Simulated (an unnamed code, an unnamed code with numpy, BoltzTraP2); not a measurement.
# Band extrema and thermoelectric coefficients of SrO, part 2 of 2

How do electrons and holes move in SrO? Find the band edges, their curvature and the transport coefficients against doping.

unnamed code; DFT LDA, scalar-relativistic, plane waves, PAW.

So far, gap on the ground-state mesh (eV): step 2 (a first look on a coarse mesh) 2.87; step 3 (relaxing cell and atoms, k-mesh 9×9×4, smearing width 0.02 eV) 2.97.

## (7) Transport from the interpolated bands

The bands are interpolated by star functions and summed on a fine mesh. With rigid bands and one relaxation time τ, the Seebeck coefficient is free of τ and the conductivities scale with it.

This step: DFT LDA, scalar-relativistic, plane waves, PAW (unnamed code with numpy post-processing).

This step gave:

* hole density-of-states mass at 300 K: 1.2 m_e, all valleys
* electron density-of-states mass at 300 K: 1.59 m_e, all valleys; rough where light
* gap used: 2.938 eV

Rigid bands, constant relaxation time; rows that the mesh does not resolve are left out; y agrees with x. Transport, by row, the first 40 of 48 rows:

| T (K) | doping (cm^-3, + holes) | mu - E_VBM (eV) | S x (uV/K) | S z (uV/K) | sigma/tau x (1/(Ω m s)) | sigma/tau z (1/(Ω m s)) | kappa_e/tau x (W/(m K s)) | kappa_e/tau z (W/(m K s)) | S² sigma/tau x (W/(m K² s)) | S² sigma/tau z (W/(m K² s)) | R_H, B along z (cm³/C) | Lorenz number (1e-8 V²/K²) | conductivity mass (m_e) | minority/majority carriers | mean S with tau ~ 1/DOS (uV/K) |
| --- | --- | --- | --- | --- | --- | --- | --- | --- | --- | --- | --- | --- | --- | --- | --- |
| 300 | -1.00e21 | 3.145 | -51.1 | -54.3 | 2.99e19 | 4.65e19 | 2.08e14 | 3.29e14 | 7.81e10 | 1.37e11 | -0.0043 | 2.34 | 0.796 | 4.80e-55 | -28.6 |
| 300 | -3.00e20 | 3.031 | -102.2 | -101.7 | 9.67e18 | 1.48e19 | 6.25e13 | 9.71e13 | 1.01e11 | 1.53e11 | -0.0151 | 2.17 | 0.743 | 1.30e-52 | -66.3 |
| 300 | -1.00e20 | 2.973 | -171.2 | -169.6 | 3.33e18 | 5.15e18 | 2.01e13 | 3.12e13 | 9.76e10 | 1.48e11 | -0.0461 | 2.02 | 0.716 | 3.80e-51 | -125.5 |
| 300 | -3.00e19 | 2.93 | -263.2 | -261.8 | 1.02e18 | 1.58e18 | 5.89e12 | 9.08e12 | 7.04e10 | 1.08e11 | -0.155 | 1.93 | 0.702 | 6.70e-50 | -212.6 |
| 300 | -1.00e19 | 2.898 | -354.2 | -352.9 | 3.41e17 | 5.30e17 | 1.94e12 | 2.99e12 | 4.27e10 | 6.60e10 | -0.466 | 1.89 | 0.698 | 6.90e-49 | -302 |
| 300 | -3.00e18 | 2.865 | -456.6 | -455.4 | 1.02e17 | 1.59e17 | 5.80e11 | 8.94e11 | 2.14e10 | 3.30e10 | -1.55 | 1.88 | 0.696 | 8.10e-48 | -403.8 |
| 300 | -1.00e18 | 2.837 | -550.9 | -549.7 | 3.42e16 | 5.31e16 | 1.93e11 | 2.97e11 | 1.04e10 | 1.61e10 | -4.66 | 1.88 | 0.696 | 7.40e-47 | -497.9 |
| 300 | -1.00e17 | 2.777 | -749.1 | -747.9 | 3.42e15 | 5.31e15 | 1.93e10 | 2.97e10 | 1.92e9 | 2.97e9 | -46.6 | 1.88 | 0.696 | 7.40e-45 | -696.1 |
| 300 | 1.00e17 | 0.15 | 707.4 | 720.6 | 1.08e15 | 7.76e15 | 5.53e9 | 4.74e10 | 5.39e8 | 4.03e9 | 64.3 | 1.97 | 0.853 | 7.40e-45 | 652 |
| 300 | 1.00e18 | 0.0903 | 509.3 | 522.5 | 1.08e16 | 7.75e16 | 5.53e10 | 4.74e11 | 2.79e9 | 2.12e10 | 6.43 | 1.97 | 0.854 | 7.40e-47 | 454 |
| 300 | 3.00e18 | 0.0614 | 415.2 | 428.6 | 3.22e16 | 2.32e17 | 1.66e11 | 1.42e12 | 5.55e9 | 4.26e10 | 2.14 | 1.97 | 0.856 | 8.00e-48 | 360.2 |
| 300 | 1.00e19 | 0.0285 | 313.4 | 327.2 | 1.06e17 | 7.69e17 | 5.53e11 | 4.77e12 | 1.04e10 | 8.24e10 | 0.643 | 1.99 | 0.861 | 6.80e-49 | 259.3 |
| 300 | 3.00e19 | -0.0046 | 224.2 | 239.1 | 3.10e17 | 2.27e18 | 1.66e12 | 1.45e13 | 1.56e10 | 1.30e11 | 0.215 | 2.05 | 0.877 | 6.30e-50 | 172.1 |
| 300 | 1.00e20 | -0.0505 | 137.2 | 155.3 | 9.41e17 | 7.24e18 | 5.43e12 | 4.93e13 | 1.77e10 | 1.75e11 | 0.0645 | 2.2 | 0.926 | 3.20e-51 | 89.4 |
| 300 | 3.00e20 | -0.1111 | 78.5 | 103 | 2.27e18 | 1.99e19 | 1.51e13 | 1.50e14 | 1.39e10 | 2.12e11 | 0.0211 | 2.45 | 1.04 | 1.00e-52 | 33.7 |
| 300 | 1.00e21 | -0.2013 | 63.8 | 82.2 | 4.80e18 | 5.72e19 | 4.09e13 | 4.56e14 | 1.95e10 | 3.87e11 | 0.00343 | 2.69 | 1.27 | 9.30e-55 | -6.2 |
| 600 | -1.00e21 | 3.133 | -98 | -103.1 | 2.91e19 | 4.60e19 | 3.75e14 | 6.11e14 | 2.79e11 | 4.90e11 | -0.00432 | 2.18 | 0.811 | 6.10e-28 | -58.8 |
| 600 | -3.00e20 | 3.006 | -172.7 | -175.4 | 9.31e18 | 1.44e19 | 1.11e14 | 1.79e14 | 2.78e11 | 4.43e11 | -0.0148 | 2.02 | 0.768 | 2.40e-26 | -124.6 |
| 600 | -1.00e20 | 2.928 | -256.5 | -258 | 3.17e18 | 4.91e18 | 3.63e13 | 5.85e13 | 2.09e11 | 3.27e11 | -0.0451 | 1.94 | 0.751 | 3.20e-25 | -203.5 |
| 600 | -3.00e19 | 2.858 | -355.9 | -357.1 | 9.61e17 | 1.49e18 | 1.08e13 | 1.74e13 | 1.22e11 | 1.90e11 | -0.151 | 1.91 | 0.744 | 4.10e-24 | -300.8 |
| 600 | -1.00e19 | 2.799 | -449.3 | -450.4 | 3.21e17 | 4.97e17 | 3.60e12 | 5.78e12 | 6.48e10 | 1.01e11 | -0.454 | 1.9 | 0.742 | 3.90e-23 | -393.5 |
| 600 | -3.00e18 | 2.736 | -552.6 | -553.6 | 9.64e16 | 1.49e17 | 1.08e12 | 1.73e12 | 2.95e10 | 4.57e10 | -1.51 | 1.89 | 0.741 | 4.40e-22 | -496.6 |
| 600 | -1.00e18 | 2.679 | -647.1 | -648.1 | 3.22e16 | 4.98e16 | 3.59e11 | 5.77e11 | 1.35e10 | 2.09e10 | -4.54 | 1.89 | 0.741 | 4.00e-21 | -591.1 |
| 600 | -1.00e17 | 2.56 | -845.5 | -846.5 | 3.22e15 | 4.98e15 | 3.59e10 | 5.77e10 | 2.30e9 | 3.57e9 | -45.4 | 1.89 | 0.741 | 4.00e-19 | -789.4 |
| 600 | 1.00e17 | 0.3689 | 825.9 | 860 | 7.51e14 | 6.54e15 | 9.20e9 | 9.86e10 | 5.12e8 | 4.84e9 | 65.3 | 2.42 | 1.05 | 4.00e-19 | 752.3 |
| 600 | 1.00e18 | 0.2498 | 627.6 | 661.7 | 7.50e15 | 6.54e16 | 9.20e10 | 9.86e11 | 2.95e9 | 2.87e10 | 6.53 | 2.42 | 1.05 | 4.00e-21 | 554 |
| 600 | 3.00e18 | 0.1928 | 533.2 | 567.4 | 2.25e16 | 1.96e17 | 2.76e11 | 2.96e12 | 6.39e9 | 6.31e10 | 2.18 | 2.43 | 1.05 | 4.40e-22 | 459.6 |
| 600 | 1.00e19 | 0.1298 | 430.4 | 464.7 | 7.44e16 | 6.52e17 | 9.18e11 | 9.84e12 | 1.38e10 | 1.41e11 | 0.651 | 2.43 | 1.06 | 3.90e-23 | 356.7 |
| 600 | 3.00e19 | 0.0709 | 338.5 | 373 | 2.19e17 | 1.94e18 | 2.74e12 | 2.94e13 | 2.51e10 | 2.70e11 | 0.216 | 2.44 | 1.07 | 4.20e-24 | 264.4 |
| 600 | 1.00e20 | 0.0018 | 244.1 | 279 | 6.90e17 | 6.32e18 | 8.97e12 | 9.63e13 | 4.11e10 | 4.92e11 | 0.0628 | 2.47 | 1.1 | 3.30e-25 | 168.3 |
| 600 | 3.00e20 | -0.071 | 173 | 206.9 | 1.80e18 | 1.80e19 | 2.53e13 | 2.73e14 | 5.40e10 | 7.69e11 | 0.0186 | 2.5 | 1.18 | 2.70e-26 | 91.7 |
| 600 | 1.00e21 | -0.1684 | 126.3 | 149.3 | 4.56e18 | 5.36e19 | 6.66e13 | 7.51e14 | 7.27e10 | 1.20e12 | 0.00219 | 2.35 | 1.35 | 1.20e-27 | 34.3 |
| 900 | -1.00e21 | 3.11 | -136.6 | -143.2 | 2.80e19 | 4.50e19 | 5.03e14 | 8.47e14 | 5.22e11 | 9.24e11 | -0.00434 | 2.04 | 0.837 | 1.20e-18 | -87.3 |
| 900 | -3.00e20 | 2.965 | -222 | -227.5 | 8.88e18 | 1.40e19 | 1.51e14 | 2.53e14 | 4.37e11 | 7.24e11 | -0.0147 | 1.94 | 0.799 | 2.70e-17 | -167.5 |
| 900 | -1.00e20 | 2.863 | -310.5 | -315.2 | 3.01e18 | 4.73e18 | 5.02e13 | 8.37e13 | 2.90e11 | 4.70e11 | -0.0445 | 1.9 | 0.786 | 3.00e-16 | -253.5 |
| 900 | -3.00e19 | 2.764 | -411.9 | -416.4 | 9.10e17 | 1.43e18 | 1.50e13 | 2.50e13 | 1.54e11 | 2.47e11 | -0.149 | 1.89 | 0.781 | 3.60e-15 | -353.9 |
| 900 | -1.00e19 | 2.677 | -505.9 | -510.3 | 3.04e17 | 4.76e17 | 5.01e12 | 8.34e12 | 7.77e10 | 1.24e11 | -0.447 | 1.88 | 0.78 | 3.30e-14 | -447.6 |
| 900 | -3.00e18 | 2.583 | -609.4 | -613.8 | 9.12e16 | 1.43e17 | 1.50e12 | 2.50e12 | 3.39e10 | 5.38e10 | -1.49 | 1.88 | 0.78 | 3.70e-13 | -551 |
| 900 | -1.00e18 | 2.498 | -704 | -708.4 | 3.04e16 | 4.76e16 | 5.00e11 | 8.34e11 | 1.51e10 | 2.39e10 | -4.47 | 1.88 | 0.779 | 3.30e-12 | -645.5 |
| 900 | -1.00e17 | 2.319 | -902.4 | -906.7 | 3.04e15 | 4.76e15 | 5.00e10 | 8.34e10 | 2.48e9 | 3.92e9 | -44.7 | 1.88 | 0.779 | 3.30e-10 | -843.9 |

Mean of the diagonal. The Seebeck coefficient by p-type doping:

| p-type doping (cm^-3) | 300 K (μV/K) | 600 K (μV/K) | 900 K (μV/K) |
| --- | --- | --- | --- |
| 1.0e17 | 712 | 837 | 931 |
| 1.0e18 | 514 | 639 | 732 |
| 3.0e18 | 420 | 545 | 638 |
| 1.0e19 | 318 | 442 | 535 |
| 3.0e19 | 229 | 350 | 441 |
| 1.0e20 | 143 | 256 | 342 |
| 3.0e20 | 86.6 | 184 | 260 |
| 1.0e21 | 70 | 134 | 184 |

The density of states has structure finer than the step of the table below, so its rows give means over 0.25 eV, whole bins alone (the curve runs from -1.5 to 4.42 eV). Peaks (eV: height): -1.380: 9.46, -1.060: 9.04, -0.760: 8.54.

Density of states against energy, zero at the valence-band maximum; means over each step:

| energy (eV) | density of states (states/eV/cell) |
| --- | --- |
| -1.25 | 7.88 |
| -1.00 | 7.77 |
| -0.75 | 7.01 |
| -0.50 | 2.60 |
| -0.25 | 1.34 |
| 0.00 | 0.0802 |
| 0.25 | 0 |
| 0.50 | 0 |
| 0.75 | 0 |
| 1.00 | 0 |
| 1.25 | 0 |
| 1.50 | 0 |
| 1.75 | 0 |
| 2.00 | 0 |
| 2.25 | 0 |
| 2.50 | 0 |
| 2.75 | 0 |
| 3.00 | 0.209 |
| 3.25 | 0.691 |
| 3.50 | 1.37 |
| 3.75 | 1.65 |
| 4.00 | 1.53 |
| 4.25 | 1.56 |

Settings: bands on 24×24×10 points, 2291 star functions (5 a point), sums on 132×132×63; no shift of the gap.

The thermal density-of-states mass of electrons, 1.6 mₑ, agrees with 1.6 mₑ from the curvature and the valley count.

## (8) The same bands in BoltzTraP2

BoltzTraP2 reads the same dense bands, as an independent check.

This step: DFT LDA, scalar-relativistic, plane waves, PAW; rigid bands, constant relaxation time (BoltzTraP2 26.3.1).

Launch:

```console
$ btp2 -vv -n 2 interpolate -m 3 -e -0.12 -E 0.12 boltztrap.boltztrap
$ btp2 -vv -n 2 integrate interpolation.bt2 200:900:200
```

Wall time 4.9 s (2 threads of Arm Neoverse V2, shared host); peak memory 0.48 GiB.

Resolved: 1.6 or more steps of the interpolation mesh to the thermal or Fermi wavevector, and some 400 points in the thermal shell; interpolated between the rows of .condtens and .halltens to the stated doping; y agrees with x. Transport, by row, the first 40 of 48 rows:

| T (K) | doping (cm^-3, + holes) | mu - E_VBM (eV) | S x (uV/K) | S z (uV/K) | sigma/tau x (1/(Ω m s)) | sigma/tau z (1/(Ω m s)) | kappa_e/tau x (W/(m K s)) | kappa_e/tau z (W/(m K s)) | R_H xyz, B along z (cm³/C) | resolved by the mesh |
| --- | --- | --- | --- | --- | --- | --- | --- | --- | --- | --- |
| 200 | -1.00e21 | 3.147 | -33.5 | -32.4 | 2.97e19 | 4.91e19 | 1.47e14 | 2.10e14 | -0.00437 | no |
| 200 | -3.00e20 | 3.035 | -70.3 | -74.5 | 9.74e18 | 1.48e19 | 4.39e13 | 6.67e13 | -0.0151 | no |
| 200 | -1.00e20 | 2.981 | -124.6 | -123.5 | 3.37e18 | 5.27e18 | 1.42e13 | 2.15e13 | -0.0466 | no |
| 200 | -3.00e19 | 2.946 | -211.1 | -208.6 | 1.04e18 | 1.64e18 | 4.03e12 | 6.27e12 | -0.155 | no |
| 200 | -1.00e19 | 2.922 | -299.2 | -299.3 | 3.50e17 | 5.50e17 | 1.32e12 | 1.97e12 | -0.463 | no |
| 200 | -1.00e18 | 2.88 | -494.6 | -497.8 | 3.51e16 | 5.44e16 | 1.31e11 | 1.88e11 | -4.62 | no |
| 200 | 1.00e18 | 0.0485 | 448.9 | 476 | 1.20e16 | 7.60e16 | 4.58e10 | 2.57e11 | 6.28 | no |
| 200 | 1.00e19 | 0.0056 | 258.8 | 273.4 | 1.16e17 | 7.92e17 | 4.50e11 | 2.87e12 | 0.633 | no |
| 200 | 3.00e19 | -0.0198 | 178.3 | 180.8 | 3.37e17 | 2.38e18 | 1.29e12 | 1.00e13 | 0.211 | no |
| 200 | 1.00e20 | -0.0596 | 97 | 118.1 | 1.04e18 | 7.48e18 | 4.10e12 | 3.18e13 | 0.062 | no |
| 200 | 3.00e20 | -0.1175 | 50.1 | 57.2 | 2.38e18 | 1.92e19 | 1.07e13 | 1.07e14 | 0.0211 | no |
| 200 | 1.00e21 | -0.2087 | 37.8 | 36.8 | 4.81e18 | 5.89e19 | 2.62e13 | 3.11e14 | 0.00385 | yes |
| 400 | -1.00e21 | 3.142 | -66.8 | -70.2 | 2.97e19 | 4.66e19 | 2.68e14 | 4.25e14 | -0.0043 | yes |
| 400 | -3.00e20 | 3.025 | -129.4 | -129.8 | 9.54e18 | 1.46e19 | 7.95e13 | 1.25e14 | -0.015 | no |
| 400 | -1.00e20 | 2.96 | -204.8 | -203.7 | 3.27e18 | 5.04e18 | 2.59e13 | 4.06e13 | -0.0459 | yes |
| 400 | -3.00e19 | 2.908 | -300.5 | -299.1 | 9.94e17 | 1.54e18 | 7.63e12 | 1.19e13 | -0.153 | yes |
| 400 | -1.00e19 | 2.868 | -392.7 | -391.4 | 3.33e17 | 5.16e17 | 2.53e12 | 3.94e12 | -0.461 | yes |
| 400 | -1.00e18 | 2.787 | -590 | -588.7 | 3.34e16 | 5.17e16 | 2.51e11 | 3.91e11 | -4.61 | yes |
| 400 | 1.00e18 | 0.1381 | 551.2 | 576 | 9.66e15 | 7.27e16 | 6.87e10 | 6.43e11 | 6.53 | yes |
| 400 | 1.00e19 | 0.057 | 354.9 | 379.3 | 9.55e16 | 7.25e17 | 6.86e11 | 6.50e12 | 0.653 | yes |
| 400 | 3.00e19 | 0.0155 | 264.4 | 288.9 | 2.79e17 | 2.16e18 | 2.04e12 | 1.98e13 | 0.217 | yes |
| 400 | 1.00e20 | -0.0375 | 173.3 | 199.8 | 8.58e17 | 6.96e18 | 6.74e12 | 6.70e13 | 0.065 | no |
| 400 | 3.00e20 | -0.1009 | 110 | 140.4 | 2.11e18 | 1.93e19 | 1.94e13 | 2.04e14 | 0.0208 | yes |
| 400 | 1.00e21 | -0.1914 | 86.3 | 105.1 | 4.78e18 | 5.65e19 | 5.19e13 | 5.82e14 | 0.00307 | yes |
| 600 | -1.00e21 | 3.133 | -97.5 | -102.6 | 2.91e19 | 4.60e19 | 3.76e14 | 6.09e14 | -0.00432 | yes |
| 600 | -3.00e20 | 3.006 | -172.7 | -175.4 | 9.30e18 | 1.44e19 | 1.11e14 | 1.79e14 | -0.0148 | yes |
| 600 | -1.00e20 | 2.928 | -256.3 | -257.7 | 3.17e18 | 4.90e18 | 3.64e13 | 5.86e13 | -0.0451 | yes |
| 600 | -3.00e19 | 2.857 | -355.6 | -356.6 | 9.59e17 | 1.48e18 | 1.08e13 | 1.74e13 | -0.151 | yes |
| 600 | -1.00e19 | 2.798 | -448.9 | -449.8 | 3.21e17 | 4.96e17 | 3.60e12 | 5.79e12 | -0.454 | yes |
| 600 | -1.00e18 | 2.678 | -646.7 | -647.5 | 3.21e16 | 4.97e16 | 3.59e11 | 5.76e11 | -4.54 | yes |
| 600 | 1.00e18 | 0.2497 | 627.2 | 662.7 | 7.52e15 | 6.52e16 | 9.15e10 | 9.75e11 | 6.52 | yes |
| 600 | 1.00e19 | 0.1297 | 430.2 | 465.6 | 7.46e16 | 6.50e17 | 9.18e11 | 9.76e12 | 0.65 | yes |
| 600 | 3.00e19 | 0.0708 | 338.4 | 373.8 | 2.20e17 | 1.94e18 | 2.74e12 | 2.92e13 | 0.215 | yes |
| 600 | 1.00e20 | 0.0018 | 244 | 279.5 | 6.91e17 | 6.32e18 | 8.96e12 | 9.60e13 | 0.0627 | yes |
| 600 | 3.00e20 | -0.0709 | 172.9 | 207.2 | 1.80e18 | 1.80e19 | 2.53e13 | 2.73e14 | 0.0186 | yes |
| 600 | 1.00e21 | -0.1683 | 126.1 | 149.1 | 4.56e18 | 5.37e19 | 6.65e13 | 7.49e14 | 0.0022 | yes |
| 800 | -1.00e21 | 3.119 | -124.4 | -130.5 | 2.84e19 | 4.54e19 | 4.66e14 | 7.73e14 | -0.00434 | yes |
| 800 | -3.00e20 | 2.98 | -207.1 | -211.7 | 9.02e18 | 1.41e19 | 1.39e14 | 2.29e14 | -0.0148 | yes |
| 800 | -1.00e20 | 2.886 | -294.4 | -298.1 | 3.06e18 | 4.78e18 | 4.59e13 | 7.57e13 | -0.0447 | yes |
| 800 | -3.00e19 | 2.797 | -395.3 | -398.7 | 9.26e17 | 1.44e18 | 1.37e13 | 2.26e13 | -0.149 | yes |

Where its mesh resolves the carriers it lies within 1 µV/K of the own sums, in the mean over directions.

## (9) A request that does not fit, k-mesh 10×10×4

In this try the input is made faulty on purpose, to show what that does.

An input tried on the way.

This step: DFT LDA, scalar-relativistic, plane waves, PAW (unnamed code).

File input.yaml:

```yaml
crystal:
  lattice:
    - [3.4776753869, 0.0, 0.0]
    - [-1.7388376934, 3.0117552312, 0.0]
    - [0.0, 0.0, 6.0860107536]
  atoms:
    - { symbol: Sr, position: [0.3333333333, 0.6666666667, 0.25] }
    - { symbol: Sr, position: [0.6666666667, 0.3333333333, 0.75] }
    - { symbol: O, position: [0.0, 0.0, 0.0] }
    - { symbol: O, position: [0.0, 0.0, 0.5] }
kpoints:
  mp_grid: { grid: [10, 10, 4] }
hamiltonian:
  xc: lda
scf:
  occupations: { method: fixed }
output:
  forces: true
  stress: true
  eigenvalues: true
  boltztrap: { nscf_kmesh: [0, 12, 12] }
```

Launch:

```console
$ dft run input.yaml --threads 2 --pin off --max-ram 5120MiB --backend cpu --events-out ev --progress --plain --runs-dir out
```

Run time: 0.02 s. Hardware: 2 threads; peak memory 0.022 GiB.

The input was rejected at the start.

The program's message: “Error: YAML parse error: error: line 21 column 29: invalid value: integer `0`, expected a nonzero u8
  --> <input>:21:29
   |
19 |   stress: true
20 |   eigenvalues: true
21 |   boltztrap: { nscf_kmes …”

The fault put into the input: a mesh division of zero.

## (10) A request that does not fit

input.yaml: that of step 9 with these lines changed.

```diff
@@ -20,2 +20,4 @@
   eigenvalues: true
-  boltztrap: { nscf_kmesh: [0, 12, 12] }
+phonons:
+  supercell: [2, 2, 2]
+  carrier_mobility: { mesh: [33, 33, 33] }
```

Wall time 0.09 s (2 threads); peak memory 0.093 GiB.

The input was rejected at the start.

The program's message: “Error: invalid value for `phonons.carrier_mobility.mesh`: [33, 33, 33] has a division that is odd or under 6; the run checks its convergence on every second point of the mesh, which must leave 3 or mo …”

The fault put into the input: an odd carrier mesh; the run halves it to check convergence, so it must be even.

## (11) What came out

```
gap                                                      : 2.938 eV, indirect
valence-band maximum                                     : Γ
conduction-band minimum                                  : M
electron masses (mₑ)                                     : 0.51, 0.537, 1.54
electron valleys                                         : 3
hole masses (mₑ)                                         : 0.328, 1.99, 1.99
Seebeck coefficient at 300 K, n-type 1e19 cm⁻³ (x, y, z) : -354, -354, -353 µV/K
Seebeck coefficient at 300 K, p-type 1e19 cm⁻³ (x, y, z) : 313, 313, 327 µV/K
```

What this shows: SrO has an indirect gap of 2.94 eV at this level, from Γ to M, with conductivity masses of 0.67 mₑ (from the curvature) for electrons and 0.74 mₑ for holes. The conduction valley is strongly anisotropic: its heaviest mass is 3.0 times its lightest. At 1e20 cm⁻³ and 300 K the power factor over τ is larger for electrons, by a factor of 1.6; equal relaxation times are assumed, which favours heavy bands. BoltzTraP2 and the finer own interpolation differ by 0 µV/K in the median over 12 shared points, 0 at most. Between 1e17 and 1e18 cm⁻³ the Seebeck coefficient of holes falls by 198 µV/K, the (k/e) ln 10 = 198 µV/K a decade of a non-degenerate gas. Semilocal functionals usually give gaps that are too small, and light masses that are too light along with them. Spin–orbit coupling is left out, which can shift and split bands of the heavier elements. Heavy hole masses rest on level differences of a few meV, which the changing plane-wave count disturbs at this cutoff; they can be off by a quarter.

[Launcher and loader lines and one remark on files are left out of these logs.]

[Logs are printed without paths, hosts, clocks, repeated set-up lines and the standing remarks that a program may print on its own settings, such as how far it seeks lower states.]

[Hosts, paths, dates, database ids (printed as entryN), source tags and the programs' standing remarks are cut or masked in the printed files.]
